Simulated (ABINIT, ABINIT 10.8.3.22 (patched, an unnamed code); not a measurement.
## A GW chain in ABINIT: RbBr (Fm-3m)

Wanted: ground state, empty states, screening and self-energy for RbBr (Fm-3m).

Calculated with ABINIT 10.8.3.22 (patched build); PBE and many-body steps on it, plane waves.

The database entry behind the starting cell differs from later determinations by our own check (about 0.5 % short), so it need not match the best structure at ambient conditions.

## (1) The structure

Symmetry: Fm-3m, No. 225, cubic system. Conventional cell: a = 6.854 Å, b = 6.854 Å, c = 6.854 Å, α = 90.00°, β = 90.00°, γ = 90.00°. Nearest to Rb lie 6 Br at 3.43 Å. Br has 6 Rb at 3.43 Å nearest. Farther neighbours and most contacts between anions are not listed.

The cell and positions come from the Crystallography Open Database and are kept as given unless a step says otherwise.

## (2) Ground state

This step: ABINIT 10.8.3.22 (patched build); DFT, PBE, plane waves, norm-conserving pseudopotentials.

The ground-state density comes first.

run.abi reads:

```
acell 3*1.0 Angstrom
rprim 
  0.000000000000 3.427000000000 3.427000000000
  3.427000000000 0.000000000000 3.427000000000
  3.427000000000 3.427000000000 -0.000000000000
ntypat 2
znucl 37 35
natom 2
typat 1 2
xred 
  0.000000000000 0.000000000000 0.000000000000
  0.500000000000 0.500000000000 0.500000000000
pp_dirpath "pseudos"
pseudos "Rb.upf, Br.upf"
ecut 19
ngkpt 6 6 6
nshiftk 1
shiftk 0 0 0
kptopt 1
chksymbreak 0
nband 13
occopt 1
tolvrs 1e-10
nstep 60
prtwf 0
optforces 0
optstress 0
indata_prefix "in"
outdata_prefix "out"
tmpdata_prefix "tmp"
```

Launch:

```
abinit run.abi > log
```

Numbers of over 12 decimals in the logs are rounded to 6 here.

The program printed:

```text
.Version 10.8.3.22 of ABINIT. v10.8.2 released Aug 2026.

 Symmetries : space group Fm -3 m (#225); Bravais cF (face-center cubic)
================================================================================
 Values of the parameters that define the memory need of the present run
     intxc =       0    ionmov =       0      iscf =       7    lmnmax =       6
     lnmax =       6     mgfft =      36  mpssoang =       3    mqgrid =    3001
     natom =       2  nloc_mem =       1    nspden =       1   nspinor =       1
    nsppol =       1      nsym =      48    n1xccc =    2501    ntypat =       2
    occopt =       1   xclevel =       2
-    mband =          13        mffmem =           1         mkmem =          16
       mpw =        2174          nfft =       46656          nkpt =          16
================================================================================
  Rough estimation (10% accuracy) of disk space for files :
================================================================================

--------------------------------------------------------------------------------
------------- Echo of variables that govern the present computation ------------
--------------------------------------------------------------------------------
 -outvars: echo values of preprocessed input variables --------
            acell      1.8897261259E+00  1.8897261259E+00  1.8897261259E+00 Bohr

      chksymbreak           0
             ecut      1.90000000E+01 Hartree
-          fftalg         112

              ixc     -101130
              kpt      0.00000000E+00  0.00000000E+00  0.00000000E+00
                       1.66666667E-01  0.00000000E+00  0.00000000E+00
                       3.33333333E-01  0.00000000E+00  0.00000000E+00
                       5.00000000E-01  0.00000000E+00  0.00000000E+00
                       1.66666667E-01  1.66666667E-01  0.00000000E+00
                       3.33333333E-01  1.66666667E-01  0.00000000E+00
                       5.00000000E-01  1.66666667E-01  0.00000000E+00
                      -3.33333333E-01  1.66666667E-01  0.00000000E+00
                      -1.66666667E-01  1.66666667E-01  0.00000000E+00
   [... 5 further rows ...]
                      -3.33333333E-01  3.33333333E-01  1.66666667E-01
                      -3.33333333E-01  5.00000000E-01  1.66666667E-01
         kptrlatt        6    0    0      0    6    0      0    0    6
          kptrlen      5.49514580E+01
P           mkmem          16
            natom           2
            nband          13
            ngfft          36      36      36
             nkpt          16
            nstep          60
             nsym          48
           ntypat           2
              occ      2.000000  2.000000  2.000000  2.000000  2.000000  2.000000
                       2.000000  2.000000  0.000000  0.000000  0.000000  0.000000
                       0.000000
        optforces           0
        optstress           0
            prtwf           0
            rprim      0.0000000000E+00  3.4270000000E+00  3.4270000000E+00
[...]
spgroup         225

           tolvrs      1.00000000E-10

             xred      0.0000000000E+00  0.0000000000E+00  0.0000000000E+00
[...]
znucl       37.00000   35.00000

================================================================================

 chkinp: Checking input parameters for consistency.

================================================================================
== DATASET  1 ==================================================================
-   mpi_nproc: 1, omp_nthreads: -1 (-1 if OMP is not activated)

--- !DatasetInfo
iteration_state: {dtset: 1, }
dimensions: {natom: 2, nkpt: 16, mband: 13, nsppol: 1, nspinor: 1, nspden: 1, mpw: 2174, }
cutoff_energies: {ecut:  19.0, pawecutdg:  -1.0, }
electrons: {nelect:   1.60000000E+01, charge:   0.00000000E+00, occopt:   1.00000000E+00, tsmear:   1.00000000E-02, }

 Real(R)+Recip(G) space primitive vectors, cartesian coordinates (Bohr,Bohr^-1):
 R(1)=  0.0000000  6.4760914  6.4760914  G(1)= -0.0772071  0.0772071  0.0772071
 R(2)=  6.4760914  0.0000000  6.4760914  G(2)=  0.0772071 -0.0772071  0.0772071
 R(3)=  6.4760914  6.4760914  0.0000000  G(3)=  0.0772071  0.0772071 -0.0772071
 Unit cell volume ucvol=  5.4321144E+02 bohr^3
 Angles (23,13,12)=  6.00000000E+01  6.00000000E+01  6.00000000E+01 degrees

 getcut: wavevector=  0.0000  0.0000  0.0000  ngfft=  36  36  36
         ecut(hartree)=     19.000   => boxcut(ratio)=   2.00324

--- Pseudopotential description ------------------------------------------------
- Rb Generated using ONCVPSP code by D. R. Hamann
- 37.00000   9.00000  171031                  znucl, zion, pspdat
12 -101130 2 -1 2308                          pspcod,pspxc,lmax,lloc,mmax
     nproj     2     2     2
  pspatm : epsatm=   34.45470878
         --- l  ekb(1:nproj) -->
[...]
pspatm: atomic psp has been read  and splines computed

- Br Generated using ONCVPSP code by D. R. Hamann
- 35.00000   7.00000  171031                  znucl, zion, pspdat
12 -101130 2 -1 1098                          pspcod,pspxc,lmax,lloc,mmax
     nproj     2     2     2
  pspatm : epsatm=   11.64859065
         --- l  ekb(1:nproj) -->
[...]
2    2.589748    0.385882
 pspatm: atomic psp has been read  and splines computed

   7.37652791E+02                                ecore*ucvol(ha*bohr**3)
--------------------------------------------------------------------------------

_setup2: Arith. and geom. avg. npw (full set) are    2148.356    2148.321

================================================================================

--- !BeginCycle
iteration_state: {dtset: 1, }
solver: {iscf: 7, nstep: 60, nline: 4, wfoptalg: 0, }
tolerances: {tolvrs: 1.00E-10, }

     iter   Etot(hartree)      deltaE(h)  residm     vres2
 ETOT  1  -42.919326766497    -4.292E+01 2.148E-02 5.695E+01
 ETOT  2  -42.937657193746    -1.833E-02 1.882E-02 2.540E+00
 ETOT  3  -42.938068935352    -4.117E-04 1.819E-03 3.897E-01
 ETOT  4  -42.938088369371    -1.943E-05 6.787E-04 3.269E-02
 ETOT  5  -42.938089964393    -1.595E-06 5.464E-04 3.243E-04
 ETOT  6  -42.938089977894    -1.350E-08 1.993E-04 1.758E-06
 ETOT  7  -42.938089978010    -1.157E-10 1.308E-04 9.622E-08
 ETOT  8  -42.938089978018    -8.050E-12 7.673E-05 2.875E-09
 ETOT  9  -42.938089978019    -8.740E-13 2.935E-05 6.802E-11

 At SCF step    9       vres2   =  6.80E-11 < tolvrs=  1.00E-10 =>converged.

--- !ResultsGS
iteration_state: {dtset: 1, }
comment   : Summary of ground state results
lattice_vectors:
- [  0.0000000,   6.4760914,   6.4760914, ]
- [  6.4760914,   0.0000000,   6.4760914, ]
- [  6.4760914,   6.4760914,  -0.0000000, ]
lattice_lengths: [   9.15858,    9.15858,    9.15858, ]
lattice_angles: [ 60.000,  60.000,  60.000, ] # degrees, (23, 13, 12)
lattice_volume:   5.4321144E+02
convergence: {deltae: -8.740E-13, res2:  6.802E-11, residm:  2.935E-05, diffor:  0.000E+00, }
etotal    :  -4.29380900E+01
entropy   :   0.00000000E+00
fermie    :  -3.82805169E-02
cartesian_stress_tensor: null
pressure_GPa: null
xred      :
- [  0.0000E+00,   0.0000E+00,   0.0000E+00, Rb]
- [  5.0000E-01,   5.0000E-01,   5.0000E-01, Br]
cartesian_forces: null
force_length_stats: {min: null, max: null, mean: null, }

 Integrated electronic density in atomic spheres:
 ------------------------------------------------
 Atom  Sphere_radius  Integrated_density
    1        2.00000          6.04011203
    2        2.00000          4.25675229
================================================================================

 ----iterations are completed or convergence reached----

 Mean square residual over all n,k,spin=   28.329E-08; max=  29.351E-06
 reduced coordinates (array xred) for    2 atoms
       0.000000000000      0.000000000000      0.000000000000
       0.500000000000      0.500000000000      0.500000000000
 rms dE/dt=  0.0000E+00; max dE/dt=  0.0000E+00; dE/dt below (all hartree)
    1       0.000000000000      0.000000000000      0.000000000000
    2       0.000000000000      0.000000000000      0.000000000000

 cartesian coordinates (angstrom) at end:
    1      0.000000     0.000000     0.000000
    2      3.427000     3.427000     3.427000
 length scales=  1.889726125908  1.889726125908  1.889726125908 bohr
              =  1.000000000000  1.000000000000  1.000000000000 angstroms
 prteigrs : about to open file out_EIG
 Fermi (or HOMO) energy (hartree) =  -0.03828   Average Vxc (hartree)=  -0.27156
 Eigenvalues (hartree) for nkpt=  16  k points:
 kpt#   1, nband= 13, wtk=  0.00463, kpt=  0.0000  0.0000  0.0000 (reduced coord)
  -0.93590   -0.48605   -0.35047   -0.35047   -0.35047   -0.03828   -0.03828   -0.03828
   0.12208    0.22944    0.22944    0.22944    0.26211
 prteigrs : prtvol=0 or 1, do not print more k-points.

--- !EnergyTerms
iteration_state     : {dtset: 1, }
comment             : Components of total free energy in Hartree
kinetic             :  1.16832611025297E+01
hartree             :  7.38146148238364E+00
xc                  : -1.22925326011360E+01
Ewald energy        : -2.83094525709479E+01
psp_core            :  1.35794780975051E+00
local_psp           : -2.38293239440944E+01
non_local_psp       :  1.07054874349584E+00
total_energy        : -4.29380899780185E+01
total_energy_eV     : -1.16840495105655E+03
band_energy         : -5.27028916340492E+00

== END DATASET(S) ==============================================================
================================================================================

 -outvars: echo values of variables after computation  --------
           etotal     -4.2938089978E+01
            nband          13
             nkpt          16
          spgroup         225
 [... the other variables as echoed above ...]

 Calculation completed.
```

The job ended after 14 s (1 MPI rank of Arm Neoverse V1, shared host; peak memory 0.07 GiB).

Numbers from this step:

| Item | Value |
| --- | --- |
| total energy | -1168.4050 eV |
| gap | 4.364 eV |
| k of the valence top | 0, 0, 0 |
| k of the conduction bottom | 0, 0, 0 |
| least direct gap | 4.364 eV |

The gap is direct, at Γ.

(Continued in part 2 of 3.)

[Paths, hosts, dates, memory and timing lines, banners, echoed tables and standing remarks are left out of the program output.]

[Logs are printed without paths, hosts, clocks, repeated set-up lines and the standing remarks that a program may print on its own settings, such as how far it seeks lower states.]

[Runs of the session that timed out or met a known fault of the program may be left out.]

[Hosts, paths, dates, database ids (printed as entryN), source tags and the programs' standing remarks are cut or masked in the printed files.]

[G0W0 gaps are taken among the corrected bands and points alone; a level outside them can change the order at an edge.]

[Where the unnamed code stands beside ABINIT at settings called matched, ABINIT's density can come from a denser mesh and the files from another edition; pairs whose starting gaps differed by over 0.03 eV were left out, so agreement reads better than it is.]
